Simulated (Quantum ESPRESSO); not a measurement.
## LiTiTe2: magnetocrystalline anisotropy

Aim: the energy of LiTiTe2 with its moments along several crystal axes.

Method: PBE; plane waves with PseudoDojo 0.4.1 SR PBE standard potentials, then spin–orbit coupling on the fully relativistic files of the same set, in Quantum ESPRESSO 7.5.

**1. Starting point**

The structure is trigonal, space group P-3m1 (No. 164). The conventional cell has a = 4.002 Å, b = 4.002 Å, c = 6.879 Å, α = 90.00°, β = 90.00°, γ = 120.00°. Nearest to Li lie 6 Te at 2.93 Å. Nearest to Ti lie 6 Te at 2.83 Å. Te has 3 Ti at 2.83 Å and 3 Li at 2.93 Å nearest. Farther neighbours and most contacts between anions are not listed.

The cell comes from Materials Project 2023-11-01, a database of computed structures, and need not be the stable phase.

**2. Collinear run on scalar-relativistic files**

File pw.in:

```
&CONTROL
  calculation = 'scf'
  prefix = 'pwscf'
  outdir = './tmp'
  pseudo_dir = './pseudo'
  disk_io = 'low'
/
&SYSTEM
  ibrav = 0
  celldm(1) = 8
  nat = 4
  ntyp = 3
  ecutwfc = 71
  nbnd = 33
  occupations = 'smearing'
  smearing = 'fd'
  degauss = 0.00367493
  nspin = 2
  starting_magnetization(1) = 0
  starting_magnetization(2) = 0.0833
  starting_magnetization(3) = 0
/
&ELECTRONS
  conv_thr = 8d-11
  electron_maxstep = 150
  mixing_beta = 0.3
/
ATOMIC_SPECIES
Li      6.9400 Li.upf
Ti     47.8670 Ti.upf
Te    127.6000 Te.upf
CELL_PARAMETERS alat
   0.9453698703716    0.0000000000000    0.0000000000000
  -0.4726849351858    0.8187143237153    0.0000000000000
   0.0000000000000    0.0000000000000    1.6248214771622
ATOMIC_POSITIONS crystal
Li      0.0000000000    0.0000000000    0.5000000000
Ti      0.0000000000    0.0000000000    0.0000000000
Te      0.3333333300    0.6666666700    0.2386363500
Te      0.6666666700    0.3333333300    0.7613636500
K_POINTS automatic
6 6 6 0 0 0
```

Started as:

```console
> OMP_NUM_THREADS=1 mpirun -n 4 pw.x -nk 4 -in pw.in > pw.out
```

Numbers of over 12 decimals in the logs are rounded to 6 here.

What it wrote:

```text
Program PWSCF v.7.5 starts

     Message from routine setup:
     using ibrav=0 with symmetry is DISCOURAGED, use correct ibrav instead

     K-points division:     npool     =       4
     Subspace diagonalization in iterative solution of the eigenvalue problem:

     G-vector sticks info
     --------------------
     sticks:   dense  smooth     PW     G-vecs:    dense   smooth      PW
     Sum        1123    1123    313                51987    51987    8041

     Using Slab Decomposition

     bravais-lattice index     =            0
     lattice parameter (alat)  =       8.0000  a.u.
     unit-cell volume          =     643.8871 (a.u.)^3
     number of atoms/cell      =            4
     number of atomic types    =            3
     number of electrons       =        47.00
     number of Kohn-Sham states=           33
     kinetic-energy cutoff     =      71.0000  Ry
     charge density cutoff     =     284.0000  Ry
     scf convergence threshold =      8.0E-11
     mixing beta               =       0.3000
     number of iterations used =            8  plain     mixing
     Exchange-correlation= PBE
                           (   1   4   3   4   0   0   0)

     celldm(1)=   8.000000  celldm(2)=   0.000000  celldm(3)=   0.000000
     celldm(4)=   0.000000  celldm(5)=   0.000000  celldm(6)=   0.000000

     crystal axes: (cart. coord. in units of alat)
               a(1) = (   0.945370   0.000000   0.000000 )
               a(2) = (  -0.472685   0.818714   0.000000 )
               a(3) = (   0.000000   0.000000   1.624821 )

     reciprocal axes: (cart. coord. in units 2 pi/alat)
               b(1) = (  1.057787  0.610714 -0.000000 )
               b(2) = (  0.000000  1.221427  0.000000 )
               b(3) = (  0.000000 -0.000000  0.615452 )

     PseudoPot. # 1 for Li read from file:
     Li.upf
     Pseudo is Norm-conserving, Zval =  3.0
     Generated using ONCVPSP code by D. R. Hamann
     Using radial grid of 1944 points,  4 beta functions with:
                l(1) =   0
                l(2) =   0
                l(3) =   1
                l(4) =   1

     PseudoPot. # 2 for Ti read from file:
     Ti.upf
     Pseudo is Norm-conserving + core correction, Zval = 12.0
     Generated using ONCVPSP code by D. R. Hamann
     Using radial grid of 1586 points,  6 beta functions with:
                l(1) =   0
                l(2) =   0
                l(3) =   1
                l(4) =   1
                l(5) =   2
                l(6) =   2

     PseudoPot. # 3 for Te read from file:
     Te.upf
     Pseudo is Norm-conserving + core correction, Zval = 16.0
     Generated using ONCVPSP code by D. R. Hamann
     Using radial grid of 1294 points,  6 beta functions with:
                l(1) =   0
                l(2) =   0
                l(3) =   1
                l(4) =   1
                l(5) =   2
                l(6) =   2

     atomic species   valence    mass     pseudopotential
     Li                3.00     6.94000     Li( 1.00)
     Ti               12.00    47.86700     Ti( 1.00)
     Te               16.00   127.60000     Te( 1.00)

     Starting magnetic structure
     atomic species   magnetization
     Li              0.000
     Ti              0.083
     Te              0.000

     12 Sym. Ops., with inversion, found

   Cartesian axes

     site n.     atom                  positions (alat units)
         1        Li     tau(   1) = (   0.0000000   0.0000000   0.8124107  )
         2        Ti     tau(   2) = (   0.0000000   0.0000000   0.0000000  )
         3        Te     tau(   3) = (  -0.0000000   0.5458096   0.3877415  )
         4        Te     tau(   4) = (   0.4726849   0.2729048   1.2370800  )

     number of k points=    34  Fermi-Dirac smearing, width (Ry)=  0.0037
                       cart. coord. in units 2pi/alat
        k(    1) = (   0.0000000   0.0000000   0.0000000), wk =   0.0046296
        k(    2) = (   0.0000000   0.0000000   0.1025754), wk =   0.0092593
        k(    3) = (   0.0000000   0.0000000   0.2051507), wk =   0.0092593
        k(    4) = (   0.0000000   0.0000000  -0.3077261), wk =   0.0046296
        k(    5) = (   0.0000000   0.2035712   0.0000000), wk =   0.0277778
        [... 29 further k-points ...]

     Dense  grid:    51987 G-vectors     FFT dimensions: (  45,  45,  72)

     Generating pointlists ...
     new r_m :   0.2853 (alat units)  2.2821 (a.u.) for type    1
     new r_m :   0.2762 (alat units)  2.2094 (a.u.) for type    2
     new r_m :   0.2762 (alat units)  2.2094 (a.u.) for type    3

     Initial potential from superposition of free atoms

     starting charge      46.9934, renormalised to      47.0000
     Starting wfcs are   30 randomized atomic wfcs +    3 random wfcs

     Self-consistent Calculation

     iteration #  1     ecut=    71.00 Ry     beta= 0.30
     Davidson diagonalization with overlap
     ethr =  1.00E-02,  avg # of iterations =  4.5

     Threshold (ethr) on eigenvalues was too large:
     Diagonalizing with lowered threshold

     Davidson diagonalization with overlap
     ethr =  7.95E-05,  avg # of iterations =  6.0

     total energy              =    -552.79270419 Ry
     estimated scf accuracy    <       0.03942124 Ry

     total magnetization       =     0.73 Bohr mag/cell
     absolute magnetization    =     0.88 Bohr mag/cell

     iteration #  2     ecut=    71.00 Ry     beta= 0.30
     Davidson diagonalization with overlap
     ethr =  8.39E-05,  avg # of iterations =  1.7

     total energy              =    -552.79328858 Ry
     estimated scf accuracy    <       0.02233335 Ry

     total magnetization       =     0.79 Bohr mag/cell
     absolute magnetization    =     0.99 Bohr mag/cell

     iteration #  3     ecut=    71.00 Ry     beta= 0.30
     Davidson diagonalization with overlap
     ethr =  4.75E-05,  avg # of iterations =  1.4

     total energy              =    -552.79613498 Ry
     estimated scf accuracy    <       0.01176715 Ry

     total magnetization       =     0.76 Bohr mag/cell
     absolute magnetization    =     0.93 Bohr mag/cell

     [... further iterations left out ...]

     iteration # 14     ecut=    71.00 Ry     beta= 0.30
     Davidson diagonalization with overlap
     ethr =  1.63E-11,  avg # of iterations =  3.0

     total energy              =    -552.79811494 Ry
     estimated scf accuracy    <          3.0E-09 Ry

     total magnetization       =     0.93 Bohr mag/cell
     absolute magnetization    =     1.17 Bohr mag/cell

     iteration # 15     ecut=    71.00 Ry     beta= 0.30
     Davidson diagonalization with overlap
     ethr =  6.42E-12,  avg # of iterations =  2.8

     total energy              =    -552.79811495 Ry
     estimated scf accuracy    <          6.6E-10 Ry

     total magnetization       =     0.93 Bohr mag/cell
     absolute magnetization    =     1.17 Bohr mag/cell

     iteration # 16     ecut=    71.00 Ry     beta= 0.30
     Davidson diagonalization with overlap
     ethr =  1.41E-12,  avg # of iterations =  2.6

     total energy              =    -552.79811495 Ry
     estimated scf accuracy    <          1.4E-10 Ry

     total magnetization       =     0.93 Bohr mag/cell
     absolute magnetization    =     1.17 Bohr mag/cell

     iteration # 17     ecut=    71.00 Ry     beta= 0.30
     Davidson diagonalization with overlap
     ethr =  2.93E-13,  avg # of iterations =  2.2

     Magnetic moment per site  (integrated on atomic sphere of radius R)
     atom   1 (R=0.285)  charge=  2.5048  magn=  0.0004
     atom   2 (R=0.276)  charge= 10.2834  magn=  0.8219
     atom   3 (R=0.276)  charge= 13.5260  magn= -0.0402
     atom   4 (R=0.276)  charge= 13.5260  magn= -0.0402

     End of self-consistent calculation

     [... lines left out ...]
     the Fermi energy is     9.5988 ev

!    total energy              =    -552.79811495 Ry
     estimated scf accuracy    <          5.1E-11 Ry
     smearing contrib. (-TS)   =      -0.00089230 Ry
     internal energy E=F+TS    =    -552.79722266 Ry

     The total energy is F=E-TS. E is the sum of the following terms:
     one-electron contribution =    -269.22741094 Ry
     hartree contribution      =     148.07473289 Ry
     xc contribution           =    -119.46170297 Ry
     ewald contribution        =    -312.18284165 Ry

     total magnetization       =     0.93 Bohr mag/cell
     absolute magnetization    =     1.17 Bohr mag/cell

     convergence has been achieved in  17 iterations

=------------------------------------------------------------------------------=
   JOB DONE.
=------------------------------------------------------------------------------=
```

It took 2 min on 4 MPI ranks of Arm Neoverse V1, shared host; peak memory 0.68 GiB; 7.8 min of CPU time.

Spin moment in the atom's sphere by atom:

| atom | spin moment in the atom's sphere (μB) |
| --- | --- |
| Li1 | 0.000 |
| Ti2 | 0.822 |
| Te3 | -0.040 |
| Te4 | -0.040 |

Read from the output:

| Item | Value |
| --- | --- |
| smearing term TS | 0.01214 eV |
| magnetization | 0.931 μB |
| absolute magnetization | 1.173 μB |
| final state | ferromagnetic |

**3. One pass along [001] on 4×4×4**

Each pass runs in a folder of its own that holds a copy of a collinear save from that input. The collinear spin density is turned to the axis, and its potential is diagonalised once with spin–orbit coupling on fully relativistic PseudoDojo files; the sums over occupied states, with the smearing term, are then compared.

File pass.in:

```
&CONTROL
  calculation = 'nscf'
  prefix = 'pwscf'
  outdir = './tmp'
  pseudo_dir = './pseudo_fr'
  disk_io = 'low'
/
&SYSTEM
  ibrav = 0
  celldm(1) = 8
  nat = 4
  ntyp = 3
  ecutwfc = 71
  nbnd = 64
  occupations = 'smearing'
  smearing = 'fd'
  degauss = 0.00367493
  noncolin = .true.
  lspinorb = .true.
  lforcet = .true.
  starting_magnetization(1) = 0
  angle1(1) = 0
  angle2(1) = 0
  starting_magnetization(2) = 0.0833
  angle1(2) = 0
  angle2(2) = 0
  starting_magnetization(3) = 0
  angle1(3) = 0
  angle2(3) = 0
/
&ELECTRONS
  conv_thr = 8d-11
  electron_maxstep = 150
  mixing_beta = 0.3
  startingpot = 'file'
  startingwfc = 'random'
  diago_thr_init = 1d-09
  diago_full_acc = .true.
/
ATOMIC_SPECIES
Li      6.9400 Li.upf
Ti     47.8670 Ti.upf
Te    127.6000 Te.upf
CELL_PARAMETERS alat
   0.9453698703716    0.0000000000000    0.0000000000000
  -0.4726849351858    0.8187143237153    0.0000000000000
   0.0000000000000    0.0000000000000    1.6248214771622
ATOMIC_POSITIONS crystal
Li      0.0000000000    0.0000000000    0.5000000000
Ti      0.0000000000    0.0000000000    0.0000000000
Te      0.3333333300    0.6666666700    0.2386363500
Te      0.6666666700    0.3333333300    0.7613636500
K_POINTS automatic
4 4 4 0 0 0
```

Started as:

```console
> OMP_NUM_THREADS=1 mpirun -n 4 pw.x -nk 4 -in pass.in > pass.out
```

What it wrote:

```text
[banner, memory and clock lines left out]
Program PWSCF v.7.5 starts

     Fixed quantization axis for GGA:     0.000000    0.000000    1.000000
     Message from routine setup:
     using ibrav=0 with symmetry is DISCOURAGED, use correct ibrav instead

     bravais-lattice index     =            0
     lattice parameter (alat)  =       8.0000  a.u.
     unit-cell volume          =     643.8871 (a.u.)^3
     number of atoms/cell      =            4
     number of atomic types    =            3
     number of electrons       =        47.00
     number of Kohn-Sham states=           64
     kinetic-energy cutoff     =      71.0000  Ry
     charge density cutoff     =     284.0000  Ry
     Exchange-correlation= PBE
                           (   1   4   3   4   0   0   0)
     Noncollinear calculation with spin-orbit

     [... lines left out ...]
     PseudoPot. # 1 for Li read from file:
     Li.upf
     Pseudo is Norm-conserving, Zval =  3.0

     PseudoPot. # 2 for Ti read from file:
     Ti.upf
     Pseudo is Norm-conserving + core correction, Zval = 12.0

     PseudoPot. # 3 for Te read from file:
     Te.upf
     Pseudo is Norm-conserving + core correction, Zval = 16.0

     atomic species   valence    mass     pseudopotential
     Li                3.00     6.94000     Li( 1.00)
     Ti               12.00    47.86700     Ti( 1.00)
     Te               16.00   127.60000     Te( 1.00)

     12 Sym. Ops., with inversion, found

   Cartesian axes

     site n.     atom                  positions (alat units)
         1        Li     tau(   1) = (   0.0000000   0.0000000   0.8124107  )
         2        Ti     tau(   2) = (   0.0000000   0.0000000   0.0000000  )
         3        Te     tau(   3) = (  -0.0000000   0.5458096   0.3877415  )
         4        Te     tau(   4) = (   0.4726849   0.2729048   1.2370800  )

     number of k points=    13  Fermi-Dirac smearing, width (Ry)=  0.0037

     Dense  grid:    51987 G-vectors     FFT dimensions: (  45,  45,  72)

     Generating pointlists ...
     new r_m :   0.2853 (alat units)  2.2821 (a.u.) for type    1
     new r_m :   0.2762 (alat units)  2.2094 (a.u.) for type    2
     new r_m :   0.2762 (alat units)  2.2094 (a.u.) for type    3
     Message from routine read_rhog:
     some spin components not found

 -----------
Spin angles Theta, Phi (degree) =   0.0000  0.0000
 -----------

     The potential is recalculated from file :
     [... lines left out ...]
     Starting wfcs are random

     Band Structure Calculation
     Davidson diagonalization with overlap

     ethr =  1.00E-09,  avg # of iterations = 50.2

     End of band structure calculation

------
 eband, Ef (eV) =   -777.512274        9.614299
------
     [... lines left out ...]
     the Fermi energy is     9.6143 ev
     (compare with:     9.5988 eV, computed in scf)
```

Run time: 83 s. Hardware: 4 MPI ranks; peak memory 0.69 GiB.

**4. One pass along [100] on 4×4×4**

Edit pass.in of step 3 so:

```diff
@@ -21,9 +21,9 @@
   starting_magnetization(1) = 0
-  angle1(1) = 0
+  angle1(1) = 90
   angle2(1) = 0
   starting_magnetization(2) = 0.0833
-  angle1(2) = 0
+  angle1(2) = 90
   angle2(2) = 0
   starting_magnetization(3) = 0
-  angle1(3) = 0
+  angle1(3) = 90
   angle2(3) = 0
```

What it wrote:

```text
     [... lines left out ...]
Program PWSCF v.7.5 starts
     [... lines left out ...]
     number of atoms/cell      =            4
     [... lines left out ...]
     number of electrons       =        47.00
     number of Kohn-Sham states=           64
     kinetic-energy cutoff     =      71.0000  Ry
     charge density cutoff     =     284.0000  Ry
     [... lines left out ...]
     Noncollinear calculation with spin-orbit
     [... lines left out ...]
      4 Sym. Ops., with inversion, found
     [... lines left out ...]
     number of k points=    24  Fermi-Dirac smearing, width (Ry)=  0.0037
     [... lines left out ...]
Spin angles Theta, Phi (degree) =  90.0000  0.0000
     [... lines left out ...]
 eband, Ef (eV) =   -777.512604        9.614554
     [... lines left out ...]
     the Fermi energy is     9.6146 ev
     (compare with:     9.5988 eV, computed in scf)
```

The job ended after 2.1 min (4 MPI ranks; peak memory 0.84 GiB; 8.3 min of CPU time).

**5. One pass along [210] on 4×4×4**

Edit pass.in of step 4 so:

```diff
@@ -22,9 +22,9 @@
   angle1(1) = 90
-  angle2(1) = 0
+  angle2(1) = 30
   starting_magnetization(2) = 0.0833
   angle1(2) = 90
-  angle2(2) = 0
+  angle2(2) = 30
   starting_magnetization(3) = 0
   angle1(3) = 90
-  angle2(3) = 0
+  angle2(3) = 30
 /
```

What it wrote:

```text
     [... lines left out ...]
Program PWSCF v.7.5 starts
     [... lines left out ...]
     number of atoms/cell      =            4
     [... lines left out ...]
     number of electrons       =        47.00
     number of Kohn-Sham states=           64
     kinetic-energy cutoff     =      71.0000  Ry
     charge density cutoff     =     284.0000  Ry
     [... lines left out ...]
     Noncollinear calculation with spin-orbit
     [... lines left out ...]
      4 Sym. Ops., with inversion, found
     [... lines left out ...]
     number of k points=    24  Fermi-Dirac smearing, width (Ry)=  0.0037
     [... lines left out ...]
Spin angles Theta, Phi (degree) =  90.0000 30.0000
     [... lines left out ...]
 eband, Ef (eV) =   -777.512604        9.614554
     [... lines left out ...]
     the Fermi energy is     9.6146 ev
     (compare with:     9.5988 eV, computed in scf)
```

Wall time 2.1 min (4 MPI ranks); peak memory 0.84 GiB; 8.3 min of CPU time.

(Continued in part 2 of 2.)

[Logs and program files are shortened in this print: banners, set-up blocks, solver, clock and traceback lines can be left out without a mark of their own.]

[Logs are printed without paths, hosts, clocks, repeated set-up lines and the standing remarks that a program may print on its own settings, such as how far it seeks lower states.]

[Hosts, paths, dates, database ids (printed as entryN), source tags and the programs' standing remarks are cut or masked in the printed files.]

[Where a cell is said to come from a database of computed structures, the database is the Materials Project.]
